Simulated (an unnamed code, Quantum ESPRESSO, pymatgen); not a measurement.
## How much do settings and programs move the PBEsol cell of Mo3Os?

The experiment: a structure determination of Mo3Os (Journal of Low Temperature Physics 57 529 1984; from the Crystallography Open Database) gives coordinates of symmetry Pm-3n and, in the standard setting, a = 4.9680 Å; the temperature isn't stated. Of 1 other database entry left by a screen for date, conditions and known doubts (one for each paper, copies merged, outliers from papers on other subjects dropped), 1 agrees within 0.3 % on the edges; its volume differs by +0.1 %. The calculations give a static lattice, without the thermal and zero-point expansion that the measured cell holds, so a cell somewhat smaller than measured can be the better one. Before PBEsol is judged against this, how far do numerical settings and the program move its result?

Program: the unnamed code. Level of theory: plane-wave DFT, scalar-relativistic, without spin-orbit coupling; levels PBEsol, program as each step says. Results are calculated unless marked as measured.

This is a report of a sequence of runs, with most program output left out.

### Step 1. The starting structure

It takes space group Pm-3n (No. 223, cubic). Conventional cell: a = 4.968 Å, b = 4.968 Å, c = 4.968 Å, α = 90.00°, β = 90.00°, γ = 90.00°. Nearest to Mo lie 2 Mo at 2.48 Å and 4 Os at 2.78 Å. Nearest to Os lie 12 Mo at 2.78 Å. Farther neighbours are not listed.

Structure file:

```cif
data_structure
_symmetry_space_group_name_H-M 'P 1'
_symmetry_Int_Tables_number 1
_cell_length_a 4.9680
_cell_length_b 4.9680
_cell_length_c 4.9680
_cell_angle_alpha 90.000
_cell_angle_beta 90.000
_cell_angle_gamma 90.000
_cell_volume 122.62
loop_
_atom_site_label
_atom_site_type_symbol
_atom_site_fract_x
_atom_site_fract_y
_atom_site_fract_z
_atom_site_occupancy
Mo1 Mo 0.25000 0.00000 0.50000 1
Mo2 Mo 0.50000 0.75000 0.00000 1
Mo3 Mo 0.75000 0.00000 0.50000 1
Mo4 Mo 0.50000 0.25000 0.00000 1
Mo5 Mo 0.00000 0.50000 0.75000 1
Mo6 Mo 0.00000 0.50000 0.25000 1
Os7 Os 0.00000 0.00000 0.00000 1
Os8 Os 0.50000 0.50000 0.50000 1
```

### Step 2. PBEsol, the base run

The work starts with PBEsol at the base settings of this series. The cutoff is 420 eV.

input.yaml

```yaml
crystal:
  lattice:
    - [4.968, 0.0, 0.0]
    - [0.0, 4.968, 0.0]
    - [0.0, 0.0, 4.968]
  atoms:
    - { symbol: Mo, position: [0.25, 0.0, 0.5] }
    - { symbol: Mo, position: [0.5, 0.75, 0.0] }
    - { symbol: Mo, position: [0.75, 0.0, 0.5] }
    - { symbol: Mo, position: [0.5, 0.25, 0.0] }
    - { symbol: Mo, position: [0.0, 0.5, 0.75] }
    - { symbol: Mo, position: [0.0, 0.5, 0.25] }
    - { symbol: Os, position: [0.0, 0.0, 0.0] }
    - { symbol: Os, position: [0.5, 0.5, 0.5] }
kpoints:
  mp_grid: { grid: [7, 7, 7] }
scf:
  occupations: { method: fermi_dirac, width: 0.05 }
hamiltonian:
  xc: pbesol
  pseudopotentials: { kind: paw, paw: { folder: soft_1 }, xc_functional: pbe }
relax:
  f_tol: 0.01
  max_steps: 60
  cell: { stress_tol: 0.02 }
output:
  forces: true
  stress: true
  write_density: true
  write_potential: true
  elf: true
  volumetric_format: npy
```

Started as:

```bash
> dft run input.yaml --threads 4 --pin off --max-ram 16384MiB --backend cpu --events-out ev --progress --plain --runs-dir out
```

Wall time 18 s (4 threads of Arm Neoverse V1, shared host); peak memory 0.61 GiB; 64 s of CPU time.

The PAW files were generated with PBE; the program regenerates their frozen core and local potential for this functional.

Step by step:

```tsv
step	energy less that of the first step (eV)	largest force component (eV/Å)	pressure (GPa)	volume (Å³)
1	0.0000	0.0000	-4.65	122.62
2	0.1184	0.0000	11.76	116.58
3	-0.0281	0.0000	-0.28	120.84
4	-0.0282	0.0000	0.01	120.73
5*	-0.0278	0.0000	0.01	120.73
```

Relaxation steps marked * repeat the geometry before them on a plane-wave basis chosen anew for their cell, so energy and pressure can jump there. Relaxation step 2 was tried and not accepted.

Forces are held to the 48 operations that the run works with; a distortion that breaks them can't arise in this run.

```tsv
conventional cell, symmetrised	before	after	change
a (Å)	4.968	4.942	-0.5 %
b (Å)	4.968	4.942	-0.5 %
c (Å)	4.968	4.942	-0.5 %
volume (Å³/atom)	15.33	15.09	-1.5 %
```

Final coordinates:

```
Mo Os
1.0
     4.94239    0.00000    0.00000
     0.00000    4.94239    0.00000
     0.00000    0.00000    4.94239
Mo Os
6 2
Direct
  0.25000 0.00000 0.50000
  0.50000 0.75000 0.00000
  0.75000 0.00000 0.50000
  0.50000 0.25000 0.00000
  0.00000 0.50000 0.75000
  0.00000 0.50000 0.25000
  0.00000 0.00000 0.00000
  0.50000 0.50000 0.50000
```

Conventional cell: a = 4.9424 Å (-0.52 %); volume 15.091 Å³ an atom.

PBEsol: volume error -1.5 %.

### Step 3. PBEsol, k-mesh 4×4×4

This run takes the base input with another k-mesh, to see whether the cell has converged in Brillouin-zone sampling.

Changes to input.yaml since step 2:

```diff
@@ -15,3 +15,3 @@
 kpoints:
-  mp_grid: { grid: [7, 7, 7] }
+  mp_grid: { grid: [4, 4, 4] }
 scf:
@@ -28,5 +28 @@
   stress: true
-  write_density: true
-  write_potential: true
-  elf: true
-  volumetric_format: npy
```

Run time: 7.7 s. Hardware: 4 threads; peak memory 0.56 GiB.

Conventional cell: a = 4.9469 Å (-0.42 %); volume 15.133 Å³ an atom.

PBEsol, k-mesh 4×4×4: volume error -1.3 %, against -1.5 % for PBEsol; the edges move by 0.09 % at most.

### Step 4. PBEsol, cutoff 300 eV

This run takes the base input with another plane-wave cutoff. Stress converges more slowly with the basis than energy does, so cells feel a low cutoff first.

Changes to input.yaml since step 3:

```diff
@@ -15,3 +15,3 @@
 kpoints:
-  mp_grid: { grid: [4, 4, 4] }
+  mp_grid: { grid: [7, 7, 7] }
 scf:
@@ -28 +28,3 @@
   stress: true
+basis:
+  ecutwfc: 300
```

Run time: 17 s. Hardware: 4 threads; peak memory 0.51 GiB; 64 s of CPU time.

Conventional cell: a = 4.9426 Å (-0.51 %); volume 15.093 Å³ an atom.

PBEsol, cutoff 300 eV: volume error -1.5 %, against -1.5 % for PBEsol; the edges move by 0.00 % at most.

### Step 5. PBEsol, cutoff 600 eV

Changes to input.yaml since step 4:

```diff
@@ -29,2 +29,2 @@
 basis:
-  ecutwfc: 300
+  ecutwfc: 600
```

It took 23 s on 4 threads; peak memory 0.76 GiB; 87 s of CPU time.

Conventional cell: a = 4.9423 Å (-0.52 %); volume 15.090 Å³ an atom.

PBEsol, cutoff 600 eV: volume error -1.5 %, against -1.5 % for PBEsol; the edges move by 0.00 % at most.

### Step 6. PBEsol, k-mesh 9×9×9

Changes to input.yaml since step 5:

```diff
@@ -15,3 +15,3 @@
 kpoints:
-  mp_grid: { grid: [7, 7, 7] }
+  mp_grid: { grid: [9, 9, 9] }
 scf:
@@ -28,3 +28 @@
   stress: true
-basis:
-  ecutwfc: 600
```

Run time: 25 s. Hardware: 4 threads; peak memory 0.68 GiB; 98 s of CPU time.

Conventional cell: a = 4.9430 Å (-0.50 %); volume 15.096 Å³ an atom.

PBEsol, k-mesh 9×9×9: volume error -1.5 %, against -1.5 % for PBEsol; the edges move by 0.01 % at most.

### Step 7. PBEsol (QE, PseudoDojo)

Another program, Quantum ESPRESSO, with other potentials tests how much of the PBEsol result belongs to the implementation.

pw.in

```
&control
  calculation = 'vc-relax'
  pseudo_dir = './'
  outdir = './tmp'
  disk_io = 'none'
  tstress = .true.
  tprnfor = .true.
  forc_conv_thr = 3.89e-04
  etot_conv_thr = 1.0e-4
  nstep = 60
/
&system
  ibrav = 0
  nat = 8
  ntyp = 2
  ecutwfc = 84
  ecutrho = 336
  occupations = 'smearing'
  smearing = 'fd'
  degauss = 0.00367
/
&electrons
  conv_thr = 4.0e-08
  mixing_beta = 0.4
  electron_maxstep = 120
/
&ions
/
&cell
  press_conv_thr = 0.15
/
ATOMIC_SPECIES
  Mo 95.950 Mo.upf
  Os 190.230 Os.upf
CELL_PARAMETERS angstrom
  4.96800000 0.00000000 0.00000000
  0.00000000 4.96800000 0.00000000
  0.00000000 0.00000000 4.96800000
ATOMIC_POSITIONS crystal
  Mo 0.25000000 0.00000000 0.50000000
  Mo 0.50000000 0.75000000 0.00000000
  Mo 0.75000000 0.00000000 0.50000000
  Mo 0.50000000 0.25000000 0.00000000
  Mo 0.00000000 0.50000000 0.75000000
  Mo 0.00000000 0.50000000 0.25000000
  Os 0.00000000 0.00000000 0.00000000
  Os 0.50000000 0.50000000 0.50000000
K_POINTS automatic
  7 7 7 0 0 0
```

Started as:

```bash
> OMP_NUM_THREADS=1 mpirun -n 4 pw.x -nk 4 -in pw.in > pw.x.log
```

Conventional cell: a = 4.9438 Å (-0.49 %); volume 15.104 Å³ an atom.

PBEsol (QE, PseudoDojo): volume error -1.5 %, against -1.5 % for PBEsol; the edges move by 0.03 % at most.

### Step 8. PBEsol (QE, GBRV)

Changes to pw.in since step 7:

```diff
@@ -15,4 +15,4 @@
   ntyp = 2
-  ecutwfc = 84
-  ecutrho = 336
+  ecutwfc = 40
+  ecutrho = 240
   occupations = 'smearing'
@@ -32,4 +32,4 @@
 ATOMIC_SPECIES
-  Mo 95.950 Mo.upf
-  Os 190.230 Os.upf
+  Mo 95.950 mo_pbesol_v1.uspp.F.UPF
+  Os 190.230 os_pbesol_v1.2.uspp.F.UPF
 CELL_PARAMETERS angstrom
```

Conventional cell: a = 4.9394 Å (-0.58 %); volume 15.063 Å³ an atom.

PBEsol (QE, GBRV): volume error -1.7 %, against -1.5 % for PBEsol; the edges move by 0.06 % at most.

### Step 9. All runs together

```tsv
run	Δa (%)	ΔV (%)	wall time
PBEsol	-0.52	-1.5	18 s
PBEsol, k-mesh 4×4×4	-0.42	-1.3	7.7 s
PBEsol, cutoff 300 eV	-0.51	-1.5	17 s
PBEsol, cutoff 600 eV	-0.52	-1.5	23 s
PBEsol, k-mesh 9×9×9	-0.50	-1.5	25 s
PBEsol (QE, PseudoDojo)	-0.49	-1.5	-
PBEsol (QE, GBRV)	-0.58	-1.7	-
```

The unnamed code times are on 4 threads of Arm Neoverse V1, shared host.

### Step 10. Results

- measured volume: 15.327 Å³ an atom
- PBEsol, base settings: 15.091 Å³ an atom (-1.5 %)
- range over the runs of the table: -1.7 to -1.3 %

What this shows: Among the runs of the table, settings and programs move the PBEsol volume by 0.3 points at most (PBEsol, k-mesh 4×4×4) and single edges by 0.09 %, against a volume error of -1.5 % in the base run. A denser mesh and a higher cutoff move no edge by more than 0.02 %. Across programs and their potentials the volume differs by +0.1 points (PBEsol (QE, PseudoDojo)) and -0.2 points (PBEsol (QE, GBRV)); their own cutoffs and meshes weren't tested, so this compares set-ups and not programs. Thermal and zero-point motion add to the measured volume, from a few tenths of a percent in stiff or open networks to a few percent in soft salts, soft metals and crystals of the lightest elements. A static lattice lacks it, so the fair target lies below the measured volume, by an amount that wasn't calculated. No run shown here has spin-orbit coupling, which can matter for elements this heavy. The series held 16 more runs that this account leaves out, of which 6 used unsound settings on purpose. Their results may lie outside the ranges given here.

[Logs are printed without paths, hosts, clocks, repeated set-up lines and the standing remarks that a program may print on its own settings, such as how far it seeks lower states.]

[Hosts, paths, dates, database ids (printed as entryN), source tags and the programs' standing remarks are cut or masked in the printed files.]

[Quantum ESPRESSO's closing line is left out.]

[This study's Quantum ESPRESSO runs used version 7.5.]
